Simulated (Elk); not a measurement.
# Does BaFeO3 carry moments in Elk?

Aim: find out whether BaFeO3 carries moments when they start parallel, and what they gain.

Method: PBE with U = 4.50 eV on Fe d; all-electron APW+lo, Dirac cores, scalar-relativistic bands, in Elk 11.2.3 (patched build).

## (1) The starting structure

The structure is cubic, space group Pm-3m (No. 221). Conventional cell: a = 3.952 Å, b = 3.952 Å, c = 3.952 Å, α = 90.00°, β = 90.00°, γ = 90.00°. Ba has 12 O at 2.79 Å nearest. Nearest to Fe lie 6 O at 1.98 Å. O has 2 Fe at 1.98 Å and 4 Ba at 2.79 Å nearest. Farther neighbours and most contacts between anions are not listed.

The cell comes from a database of computed structures and need not be the stable phase.

## (2) Order 1, typed as ferro +

Parallel moments need no larger cell; this start tests for a ferromagnetic state only. A Hubbard U of customary size acts on the open shell; it was not fitted to this crystal.

The last three numbers of an atom's line are a seed field in its sphere. It points against the wanted moment and shrinks by the factor reducebf each loop.

Contents of elk.in:

```
tasks
  0

xctype
  20

rgkmax
  7.0

nempty
  12

swidth
  0.001837

reducebf
  0.6

epsengy
  1e-05

maxscl
  100

lmaxi
  3

lmaxo
  10

lmaxapw
  10

spinpol
  .true.

sppath
  './'

avec
  7.46737877574 0.00000000000 0.00000000000
  0.00000000000 7.46737877574 0.00000000000
  0.00000000000 0.00000000000 7.46737877574

atoms
  3
  'Ba.in'
  1
  0.0000000000 0.0000000000 0.0000000000   0.000000 0.000000 0.000000
  'Fe.in'
  1
  0.5000000000 0.5000000000 0.5000000000   0.000000 0.000000 -0.400000
  'O.in'
  3
  0.0000000000 0.5000000000 0.5000000000   0.000000 0.000000 0.000000
  0.5000000000 0.0000000000 0.5000000000   0.000000 0.000000 0.000000
  0.5000000000 0.5000000000 0.0000000000   0.000000 0.000000 0.000000

ngridk
  6 6 6

dft+u
  1 1
  2 2 0.165372 0.000000
```

Launch:

```sh
$ OMP_NUM_THREADS=4 elk
```

Numbers of over 12 decimals in the logs are rounded to 6 here.

The log of the run:

```text
┌─────────────────────────┐
│ Elk code version 11.2.3 │
└─────────────────────────┘

All units are atomic (Hartree, Bohr, etc.)

┌─────────────────────────────────────────────────┐
│ Ground-state run starting from atomic densities │
└─────────────────────────────────────────────────┘

Lattice vectors :
   7.467378776       0.000000000       0.000000000
   0.000000000       7.467378776       0.000000000
   0.000000000       0.000000000       7.467378776

Reciprocal lattice vectors :
  0.8414177847       0.000000000       0.000000000
   0.000000000      0.8414177847       0.000000000
   0.000000000       0.000000000      0.8414177847

Unit cell volume      :    416.3940769
Brillouin zone volume :   0.5957102350

Muffin-tin inner radius fraction :   0.1000000000E-01

Nuclei treated as point charges

Species : 1 (Ba)
 parameters loaded from : Ba.in
 name : barium
 nuclear charge    :   -56.00000000
 electronic charge :    56.00000000
 atomic mass :    250331.8071
 muffin-tin radius :    2.800000000
 number of radial points in muffin-tin :   1393
 inner part over the whole radius :   0.9950032293E-02
 number on inner part of muffin-tin    :    996
 approximate nuclear radius :   0.9171481901E-04
 number of mesh points to nuclear radius :    504
 atomic positions (lattice), magnetic fields (Cartesian) :
  1 :   0.00000000  0.00000000  0.00000000    0.00000000  0.00000000  0.00000000

Species : 2 (Fe)
 parameters loaded from : Fe.in
 name : iron
 nuclear charge    :   -26.00000000
 electronic charge :    26.00000000
 atomic mass :    101799.2075
 muffin-tin radius :    2.104965364
 number of radial points in muffin-tin :    993
 inner part over the whole radius :   0.9970748277E-02
 number on inner part of muffin-tin    :    698
 approximate nuclear radius :   0.7160107270E-04
 number of mesh points to nuclear radius :    334
 atomic positions (lattice), magnetic fields (Cartesian) :
  1 :   0.50000000  0.50000000  0.50000000    0.00000000  0.00000000 -0.40000000

Species : 3 (O)
 parameters loaded from : O.in
 name : oxygen
 nuclear charge    :   -8.000000000
 electronic charge :    8.000000000
 atomic mass :    29165.12205
 muffin-tin radius :    1.578724023
 number of radial points in muffin-tin :    593
 inner part over the whole radius :   0.9875172537E-02
 number on inner part of muffin-tin    :    406
 approximate nuclear radius :   0.5115538663E-04
 number of mesh points to nuclear radius :    174
 atomic positions (lattice), magnetic fields (Cartesian) :
  1 :   0.00000000  0.50000000  0.50000000    0.00000000  0.00000000  0.00000000
  2 :   0.50000000  0.00000000  0.50000000    0.00000000  0.00000000  0.00000000
  3 :   0.50000000  0.50000000  0.00000000    0.00000000  0.00000000  0.00000000

Total number of atoms per unit cell :    5
Total muffin-tin volume :    180.4662274
 ratio of muffin-tin to unit cell volume :   0.4334024844

Spin treatment :
 spin-polarised
 global magnetic field (Cartesian) :    0.000000000       0.000000000       0.000000000
 collinear magnetisation in z-direction

Number of Bravais lattice symmetries :   48
Number of crystal symmetries         :   48
Crystal has inversion symmetry
Real symmetric eigensolver will be used

k-point grid :      6     6     6
k-point offset :    0.000000000       0.000000000       0.000000000
k-point set is reduced with full crystal symmetry group
Total number of k-points :       20

Muffin-tin radius times maximum |G+k| :    7.000000000
 using average radius
Maximum |G+k| for APW functions       :    3.630277054
Maximum (1/2)|G+k|²                   :    6.589455743
Maximum |G| for potential and density :    12.00000000
Constant for pseudocharge density :    8
 order of it for each species :   15  15  15
 order of it for pair densities of each species (exact exchange by exxq0 0: 19) :   15  12   5
Radial integration step length :    1

G-vector grid sizes :     30    30    30
Number of G-vectors :    12149

Maximum angular momentum used for
 APW functions            :   10
 outer part of muffin-tin :   10
 inner part of muffin-tin :    3

Total nuclear charge    :   -106.0000000
Total core charge       :    52.00000000
Total valence charge    :    54.00000000
Total excess charge     :    0.000000000
Total electronic charge :    106.0000000

Effective Wigner radius, rₛ :   0.9788211756

Number of empty states         :     60
Total number of valence states :    176
Total number of core states    :     52

Third-order local-orbitals added for an l without core states : T
Total number of local-orbitals :     65

Exchange-correlation functional :     20     0     0
 Perdew-Burke-Ernzerhof, Phys. Rev. Lett. 77, 3865 (1996)
 gradient requirement :    1
 generalised gradient approximation (GGA)

DFT+U calculation
 fully localised limit (FLL)
 see Phys. Rev. B 52, R5467 (1995)
 species : 2 (Fe), l = 2, U =   0.16537200, J =   0.00000000

Smearing type :    3
 Fermi-Dirac
Smearing width :   0.1837000000E-02
Effective electronic temperature (K) :    580.0787206

Mixing type :    3
 Broyden mixing, J. Phys. A: Math. Gen. 17, L317 (1984)

Kohn-Sham potential initialised from atomic data

┌──────────────────────────────┐
│ Self-consistent loop started │
└──────────────────────────────┘

┌─────────────────┐
│ Loop number : 1 │
└─────────────────┘

Energies :
 Fermi                       :     0.165934
 sum of occupied eigenvalues :     -5865.3328809866
 electron kinetic            :      10197.557608964
 core electron kinetic       :      9748.5144195705
 Coulomb                     :     -19556.423655137
 Coulomb potential           :     -15700.080545876
 nuclear-nuclear             :     -1044.8784146535
 electron-nuclear            :     -21344.512156853
 Hartree                     :      2832.9669163693
 Madelung                    :     -11706.383382199
 xc potential                :     -362.62291718344
 xc effective B-field        :    -0.275623
 external B-field            :      0.000000
 exchange                    :     -274.77296419621
 correlation                 :     -5.063442
 DFT+U                       :     0.271010
 electron entropic           :    -0.37978188844230E-03
 total energy                :     -9638.4318217884
 (external B-field energy excluded from total)

Density of states at Fermi energy :    35.99495196
 (states/Hartree/unit cell)

Estimated indirect band gap :   0.1381191682E-03
 from k-point 2 to k-point 16
Estimated direct band gap   :   0.3144700463E-02
 at k-point 3

Charges :
 core                        :    52.00000000
 valence                     :    54.00000000
 interstitial                :    6.771880690
 muffin-tins (core leakage)
  species : 1 (Ba)
[...]
atom 2                    :   0.5583466858E-01
   atom 3                    :   0.5583466858E-01
 total in muffin-tins        :    3.702732975
 total moment                :    3.929379853

┌─────────────────┐
│ Loop number : 2 │
└─────────────────┘

Energies :
 Fermi                       :     0.150902
 sum of occupied eigenvalues :     -5865.5221883254
 electron kinetic            :      10194.145382982
 core electron kinetic       :      9746.2407897957
 Coulomb                     :     -19556.907572711
 Coulomb potential           :     -15699.957149175
 nuclear-nuclear             :     -1044.8784146535
 electron-nuclear            :     -21345.598716426
 Hartree                     :      2833.5695583686
 Madelung                    :     -11706.928998124
 xc potential                :     -359.38269130492
 xc effective B-field        :    -0.310872
 external B-field            :      0.000000
 exchange                    :     -274.83959763801
 correlation                 :     -5.061232
 DFT+U                       :     0.282156
 electron entropic           :    -0.17760168401228E-03
 total energy                :     -9642.3810416527
 (external B-field energy excluded from total)

Density of states at Fermi energy :    14.42818718
 (states/Hartree/unit cell)

Estimated indirect band gap :   0.8362231576E-02
 from k-point 16 to k-point 4
Estimated direct band gap   :   0.3227627660E-01
 at k-point 12

Charges :
 core                        :    52.00000000
 valence                     :    54.00000000
 interstitial                :    6.754664889
 muffin-tins (core leakage)
  species : 1 (Ba)
   atom 1                    :    53.66723661     (  0.5220826495E-05)
  species : 2 (Fe)
   atom 1                    :    22.87000585     ( -0.2182824712E-06)
  species : 3 (O)
   atom 1                    :    7.569364219     ( -0.1296834582E-06)
   atom 2                    :    7.569364219     ( -0.1296834582E-06)
   atom 3                    :    7.569364219     ( -0.1296834582E-06)
 total in muffin-tins        :    99.24533511
 total calculated charge     :    105.9999968
 total charge                :    106.0000000
 error                       :   0.3177490342E-05

Moments :
 interstitial                :   0.1966211396
 muffin-tins
  species : 1 (Ba)
   atom 1                    :   0.5138840613E-02
  species : 2 (Fe)
   atom 1                    :    3.745808346
  species : 3 (O)
   atom 1                    :   0.1747755912E-01
   atom 2                    :   0.1747755912E-01
   atom 3                    :   0.1747755912E-01
 total in muffin-tins        :    3.803379864
 total moment                :    4.000001003

RMS change in Kohn-Sham potential (target) :    2.031080896     (  0.1000000000E-05)
Absolute change in total energy (target)   :    3.949219864     (  0.1000000000E-04)

[... loops 3 to 24 left out ...]

┌──────────────────┐
│ Loop number : 25 │
└──────────────────┘

Energies :
 Fermi                       :     0.262778
 sum of occupied eigenvalues :     -5850.9462356828
 electron kinetic            :      10203.669028191
 core electron kinetic       :      9747.9891790108
 Coulomb                     :     -19561.953684412
 Coulomb potential           :     -15689.831969172
 nuclear-nuclear             :     -1044.8784146535
 electron-nuclear            :     -21365.490114588
 Hartree                     :      2848.4148448294
 Madelung                    :     -11717.037699826
 xc potential                :     -364.46696365624
 xc effective B-field        :    -0.316332
 external B-field            :      0.000000
 exchange                    :     -274.94402322956
 correlation                 :     -5.085645
 DFT+U                       :     0.363873
 electron entropic           :    -0.39366134924347E-03
 total energy                :     -9637.9508449755
 (external B-field energy excluded from total)

Density of states at Fermi energy :    34.15568467
 (states/Hartree/unit cell)

Estimated indirect band gap :   0.9067641787E-03
 from k-point 19 to k-point 20
Estimated direct band gap   :   0.7528523546E-02
 at k-point 20

Charges :
 core                        :    52.00000000
 valence                     :    54.00000000
 interstitial                :    6.982109850
 muffin-tins (core leakage)
  species : 1 (Ba)
   atom 1                    :    53.82256784     (  0.5110957069E-05)
  species : 2 (Fe)
   atom 1                    :    24.02454508     ( -0.2182835921E-06)
  species : 3 (O)
   atom 1                    :    7.056925743     ( -0.1260578659E-06)
   atom 2                    :    7.056925743     ( -0.1260578659E-06)
   atom 3                    :    7.056925743     ( -0.1260578659E-06)
 total in muffin-tins        :    99.01789015
 total calculated charge     :    105.9999946
 total charge                :    106.0000000
 error                       :   0.5441568575E-05

Moments :
 interstitial                :   0.1160836300
 muffin-tins
  species : 1 (Ba)
   atom 1                    :   0.1000927787E-01
  species : 2 (Fe)
   atom 1                    :    3.819537848
  species : 3 (O)
   atom 1                    :   0.4409213333E-01
   atom 2                    :   0.4409213333E-01
   atom 3                    :   0.4409213333E-01
 total in muffin-tins        :    3.961823526
 total moment                :    4.077907156

RMS change in Kohn-Sham potential (target) :   0.3620176581E-06 (  0.1000000000E-05)
Absolute change in total energy (target)   :   0.4661385901E-05 (  0.1000000000E-04)

Convergence targets achieved

┌──────────────────┐
│ Loop number : 26 │
└──────────────────┘

Energies :
 Fermi                       :     0.262778
 sum of occupied eigenvalues :     -5850.9462241148
 electron kinetic            :      10203.669037601
 core electron kinetic       :      9747.9891811872
 Coulomb                     :     -19561.953685174
 Coulomb potential           :     -15689.831962411
 nuclear-nuclear             :     -1044.8784146535
 electron-nuclear            :     -21365.490123008
 Hartree                     :      2848.4148524873
 Madelung                    :     -11717.037703969
 xc potential                :     -364.46696939974
 xc effective B-field        :    -0.316330
 external B-field            :      0.000000
 exchange                    :     -274.94402257934
 correlation                 :     -5.085645
 DFT+U                       :     0.363873
 electron entropic           :    -0.39365641247829E-03
 total energy                :     -9637.9508361103
 (external B-field energy excluded from total)

Density of states at Fermi energy :    34.15505463
 (states/Hartree/unit cell)

Estimated indirect band gap :   0.9067655555E-03
 from k-point 19 to k-point 20
Estimated direct band gap   :   0.7529511764E-02
 at k-point 20

Charges :
 core                        :    52.00000000
 valence                     :    54.00000000
 interstitial                :    6.982108805
 muffin-tins (core leakage)
  species : 1 (Ba)
   atom 1                    :    53.82256771     (  0.5110956828E-05)
  species : 2 (Fe)
   atom 1                    :    24.02454687     ( -0.2182839012E-06)
  species : 3 (O)
   atom 1                    :    7.056925538     ( -0.1260580267E-06)
   atom 2                    :    7.056925538     ( -0.1260580267E-06)
   atom 3                    :    7.056925538     ( -0.1260580267E-06)
 total in muffin-tins        :    99.01789119
 total calculated charge     :    105.9999946
 total charge                :    106.0000000
 error                       :   0.5441597352E-05

Moments :
 interstitial                :   0.1160839650
 muffin-tins
  species : 1 (Ba)
   atom 1                    :   0.1000881585E-01
  species : 2 (Fe)
   atom 1                    :    3.819527359
  species : 3 (O)
   atom 1                    :   0.4409863778E-01
   atom 2                    :   0.4409863778E-01
   atom 3                    :   0.4409863778E-01
 total in muffin-tins        :    3.961832088
 total moment                :    4.077916053

┌──────────────────────────────┐
│ Self-consistent loop stopped │
└──────────────────────────────┘

Wrote STATE.OUT
```

Run time: 9 min. Hardware: 4 threads of Arm Neoverse V1, shared host; peak memory 0.74 GiB.

Spin moment in the muffin-tin sphere by atom:

| atom | spin moment in the muffin-tin sphere (μB) |
| --- | --- |
| Ba1 | 0.01 |
| Fe2 | 3.82 |
| O3 | 0.04 |
| O4 | 0.04 |
| O5 | 0.04 |

Read from the output:

```yaml
density_of_states_at_the_fermi_level: 1.255 states/eV/cell
moment_between_the_spheres: 0.1161 μB
magnetization: 4.078 μB
final_state: ferromagnetic
```

After 26 cycles the largest moment stands at 3.82 μB.

(Part 1 of 2 ends here.)

[Logs and program files are shortened in this print: banners, set-up blocks, solver, clock and traceback lines can be left out without a mark of their own.]

[Logs are printed without paths, hosts, clocks, repeated set-up lines and the standing remarks that a program may print on its own settings, such as how far it seeks lower states.]

[Hosts, paths, dates, database ids (printed as entryN), source tags and the programs' standing remarks are cut or masked in the printed files.]

[Where a cell is said to come from a database of computed structures, the database is the Materials Project.]
